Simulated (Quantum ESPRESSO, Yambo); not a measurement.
# Excitons of MgF2 (Sellaite): kernels and approximations, part 2 of 2

Aim: follow the lowest exciton of MgF2 (Sellaite) as the mesh is refined.

Quantum ESPRESSO 7.5 and Yambo 5.3.0; PBE and many-body steps on it, plane waves. Known limits of the many-body steps: not at the basis limit; coarse k mesh; bindings not settled in the k mesh.

So far. Step 10 (Finite momentum (q 3)): The lowest state lies at 10.168 eV. Step 13 (Empty states on the mesh, 4×4×6 mesh, 48 bands): On this mesh the gap is 7.151 eV.

## Step 15: k mesh (4×4×6)

This step: Bethe-Salpeter equation on PBE with a scissors shift, plane waves, norm-conserving pseudopotentials.

Contents of bse12.in:

```
optics
bss
bse
em1s
dipoles
rim_cut
RandQpts= 1000000
RandGvec= 1 RL
Chimod= "HARTREE"
BSKmod= "SEX"
BSEmod= "resonant"
BSSmod= "d"
BSENGexx= 30 Ry
BSENGBlk= 4 Ry
% BSEQptR
 1 | 1 |
%
% BSEBands
 13 | 28 |
%
% BEnRange
 0 | 15 | eV
%
% BDmRange
 0.1 | 0.1 | eV
%
BEnSteps= 151
% BLongDir
 1 | 0 | 0 |
%
% BndsRnXs
 1 | 48 |
%
NGsBlkXs= 4 Ry
% LongDrXs
 1 | 1 | 1 |
%
% KfnQP_E
 3.964 | 1.0 | 1.0 |
%
WRbsWF
```

Started as:

```
$ OMP_NUM_THREADS=1 mpirun -n 4 yambo -F bse12.in -J bse12 -C bse12 > bse12.log
```

Hardware: 4 MPI ranks of Arm Neoverse V1, shared host.

Numbers from this step:

```
transitions in the window                                      : 4608
direct gap of the transition levels                            : 11.12 eV
lowest state                                                   : 9.490 eV
first strong exciton (over a fiftieth of the strongest listed) : 9.854 eV
binding of the lowest state below the direct gap               : 1.626 eV
Coulomb term of one mesh cell                                  : 1.187 eV
```

The binding is 1.4 times the screened Coulomb term of one mesh cell (1.19 eV), so it is not shown settled.

The lowest state lies at 9.490 eV, 1.626 eV under the direct gap.

The ε₂ has structure finer than the step of the table below, so its rows give means over 0.5 eV, whole bins alone (the curve runs from 0 to 15 eV). Peaks (eV: height): BSE 9.90: 6.31, 10.80: 1.82, 13.10: 1.20; no electron-hole interaction 12.30: 0.830, 13.00: 1.36, 13.60: 0.857, 14.50: 1.06.

Field along x; broadening 0.1 eV; transition window only. Limits: finite bands, cutoff and mesh; exciton not shown settled in the k mesh. ε₂ against photon energy; means over each step:

```
photon energy (eV)      BSE  no electron-hole interaction
               0.5  0.00186                       0.00102
               1.0  0.00204                       0.00110
               1.5  0.00226                       0.00118
               2.0  0.00251                       0.00126
               2.5  0.00281                       0.00137
               3.0  0.00317                       0.00148
               3.5  0.00361                       0.00161
               4.0  0.00415                       0.00175
               4.5  0.00483                       0.00192
               5.0  0.00570                       0.00212
               5.5  0.00685                       0.00235
               6.0  0.00843                       0.00263
               6.5   0.0107                       0.00295
               7.0   0.0141                       0.00336
               7.5   0.0197                       0.00385
               8.0   0.0299                       0.00449
               8.5   0.0529                       0.00532
               9.0    0.129                       0.00646
               9.5     1.09                       0.00812
              10.0     3.11                        0.0108
              10.5    0.799                        0.0160
              11.0    0.878                        0.0385
              11.5    0.615                         0.155
              12.0    0.604                         0.291
              12.5    0.788                         0.503
              13.0    0.766                         0.856
              13.5    0.530                         0.592
              14.0    0.546                         0.488
              14.5    0.465                         0.775
```

## Step 16: Empty states on the mesh, 6×6×8 mesh, 48 bands

This step: Quantum ESPRESSO 7.5; DFT, PBE, plane waves, norm-conserving pseudopotentials.

Contents of pw.in:

```
&control
  calculation = 'nscf'
  prefix = 'x'
  outdir = 'o'
  pseudo_dir = 'pseudo'
/
&system
  ibrav = 0
  nat = 6
  ntyp = 2
  ecutwfc = 76.0
  nbnd = 48
  force_symmorphic = .true.
/
&electrons
  conv_thr = 1e-9
  electron_maxstep = 80
  diago_full_acc = .true.
  diago_thr_init = 5e-6
/
ATOMIC_SPECIES
  Mg 24.305 Mg.upf
  F 18.998 F.upf
CELL_PARAMETERS angstrom
  4.6250000000 0.0000000000 0.0000000000
  0.0000000000 4.6250000000 0.0000000000
  0.0000000000 0.0000000000 3.0520000000
ATOMIC_POSITIONS crystal
  Mg 0.0000000000 0.0000000000 0.0000000000
  Mg 0.5000000000 0.5000000000 0.5000000000
  F 0.3030000000 0.3030000000 0.0000000000
  F 0.1970000000 0.8030000000 0.5000000000
  F 0.6970000000 0.6970000000 0.0000000000
  F 0.8030000000 0.1970000000 0.5000000000
K_POINTS automatic
  6 6 8 0 0 0
```

Started as:

```
$ OMP_NUM_THREADS=1 mpirun -n 4 pw.x -nk 4 -in pw.in > pw.out
```

Run time: 21 s. Hardware: 4 MPI ranks; peak memory 0.34 GiB; 82 s of CPU time.

This step gave:

```
gap                                                           : 7.151 eV
k of the valence top                                          : 0, 0, 0
k of the conduction bottom                                    : 0, 0, 0
least direct gap                                              : 7.151 eV
k points computed                                             : 65
lowest point of the top converged band, above the valence top : 29.05 eV
```

On this mesh the gap is 7.151 eV.

## Step 17: Conversion and set-up

This step: Yambo 5.3.0; conversion and set-up on PBE, plane waves, norm-conserving pseudopotentials.

Started as:

```
$ (cd o/x.save; p2y > p2y.log; mv SAVE ../..); yambo > setup.log
```

## Step 18: k mesh (6×6×8)

This step: Bethe-Salpeter equation on PBE with a scissors shift, plane waves, norm-conserving pseudopotentials.

Contents of bse14.in:

```
optics
bss
bse
em1s
dipoles
rim_cut
RandQpts= 1000000
RandGvec= 1 RL
Chimod= "HARTREE"
BSKmod= "SEX"
BSEmod= "resonant"
BSSmod= "h"
BSENGexx= 30 Ry
BSENGBlk= 4 Ry
% BSEQptR
 1 | 1 |
%
% BSEBands
 15 | 27 |
%
% BEnRange
 0 | 14 | eV
%
% BDmRange
 0.1 | 0.1 | eV
%
BEnSteps= 141
% BLongDir
 1 | 0 | 0 |
%
% BndsRnXs
 1 | 48 |
%
NGsBlkXs= 4 Ry
% LongDrXs
 1 | 1 | 1 |
%
% KfnQP_E
 3.964 | 1.0 | 1.0 |
%
BSHayTrs= -0.02
```

Started as:

```
$ OMP_NUM_THREADS=1 mpirun -n 4 yambo -F bse14.in -J bse14 -C bse14 > bse14.log
```

This step gave:

```yaml
transitions_in_the_window: 8640
direct_gap_of_the_transition_levels: 11.12 eV
```

The window of bands is narrower than in the first exciton run, so this row is not like for like with it.

The program warns that the window of bands cuts a degenerate level, which breaks the symmetry of states and spectrum.

## Step 19: The runs together

```
                                   run   mesh  transitions  broadening (eV)  direct gap (eV)  lowest state (eV)  binding (eV)  mesh cell's term (eV)  tallest peak (eV)  height
                              excitons  4×4×4         3072              0.1           11.115              9.488         1.628                  1.324               9.90    5.35
            triplet (no exchange term)  4×4×4         3072              0.1           11.115              9.299         1.817                  1.324                  -       -
                         field along z  4×4×4         3072              0.1           11.115                  -             -                      -              10.20    9.07
                   beyond Tamm-Dancoff  4×4×4         2304              0.1           11.115              9.501         1.614                  1.324               9.90    5.33
                 finite momentum (q 2)  4×4×4         2560              0.1                -              9.708             -                      -              10.80    7.17
                 finite momentum (q 3)  4×4×4         2560              0.1                -             10.168             -                      -              11.20    2.11
RPA with local fields (no direct term)  4×4×4         3072              0.1           11.115                  -             -                      -              13.90    1.73
                        k mesh (4×4×6)  4×4×6         4608              0.1           11.115              9.490         1.626                  1.187               9.90    6.31
                        k mesh (6×6×8)  6×6×8         8640              0.1           11.115                  -             -                      -               9.90    7.90
```

## Step 20: Summary of results

```
excitons                               : lowest state 9.488 eV (not settled in the k mesh)
triplet (no exchange term)             : lowest state 9.299 eV (not settled in the k mesh)
field along z                          : tallest peak 10.2 eV
beyond Tamm-Dancoff                    : lowest state 9.501 eV (not settled in the k mesh)
finite momentum (q 2)                  : lowest state 9.708 eV (not settled in the k mesh)
finite momentum (q 3)                  : lowest state 10.168 eV (not settled in the k mesh)
RPA with local fields (no direct term) : tallest peak 13.9 eV
k mesh (4×4×6)                         : lowest state 9.490 eV (not settled in the k mesh)
k mesh (6×6×8)                         : tallest peak 9.9 eV
```

**Reading.** On the 4×4×4 mesh the lowest exciton lies at 9.488 eV, 1.628 eV below the direct gap; one cell of the mesh carries a screened Coulomb term of 1.32 eV by a cubic estimate, rough for this lattice, so this binding is not shown settled. That state is dark or weak; the first strong one lies at 9.852 eV. Bindings below are those of the lowest state. Triplet (no exchange term), against «excitons (4×4×4)»: the lowest state moves by −0.189 eV (keys changed: BSENGexx, BEnSteps and BEnRange). Triplets are dark. Field along z, against «excitons (4×4×4)»: the tallest peak goes from 9.90 eV to 10.20 eV (keys changed: BSSmod, BSHayTrs and BLongDir). Beyond Tamm-Dancoff, against «excitons (4×4×4)»: the lowest state moves by +0.014 eV (keys changed: BSEBands, BSEmod, BEnSteps, BEnRange and the band window). Finite momentum (q 2), against «excitons (4×4×4)»: the lowest state moves by +0.221 eV (keys changed: BSEBands, BSEQptR, BEnSteps, BEnRange and the band window). Finite momentum (q 3), against «excitons (4×4×4)»: the lowest state moves by +0.681 eV (keys changed: BSEBands, BSEQptR, BEnSteps, BEnRange and the band window). RPA with local fields (no direct term), against «excitons (4×4×4)»: the tallest peak goes from 9.90 eV to 13.90 eV (keys changed: BSKmod, BSSmod and BSHayTrs). k mesh (4×4×6), against «excitons (4×4×4)»: the lowest state stays within 0.01 eV (keys changed: BndsRnXs, NGsBlkXs, BSENGBlk, BEnSteps, BEnRange and the mesh). k mesh (6×6×8), against «k mesh (4×4×6)»: the tallest peak stays (keys changed: BSEBands, BSSmod, BEnSteps, BEnRange, BSHayTrs, the mesh and the band window). A rigid shift treats all transitions alike. In the G0W0 table the openings from the upper filled bands to the empty bands at the same k run from +3.95 to +4.35 eV (median +4.15), where the shift is +3.96 eV, so peaks stand off by such differences. Lines within a few meV of each other can be one level split by numerical noise, or distinct levels. Screening is static and electronic alone, and only transitions inside the band window count. The 4×4×4 mesh is coarse for this cell, which bears on the long-range parts of exchange and screening.

[Paths, hosts, dates, memory and timing lines, banners, echoed tables and standing remarks are left out of the program output.]

[Logs are printed without paths, hosts, clocks, repeated set-up lines and the standing remarks that a program may print on its own settings, such as how far it seeks lower states.]

[Runs of the session that timed out or met a known fault of the program may be left out.]

[Hosts, paths, dates, database ids (printed as entryN), source tags and the programs' standing remarks are cut or masked in the printed files.]
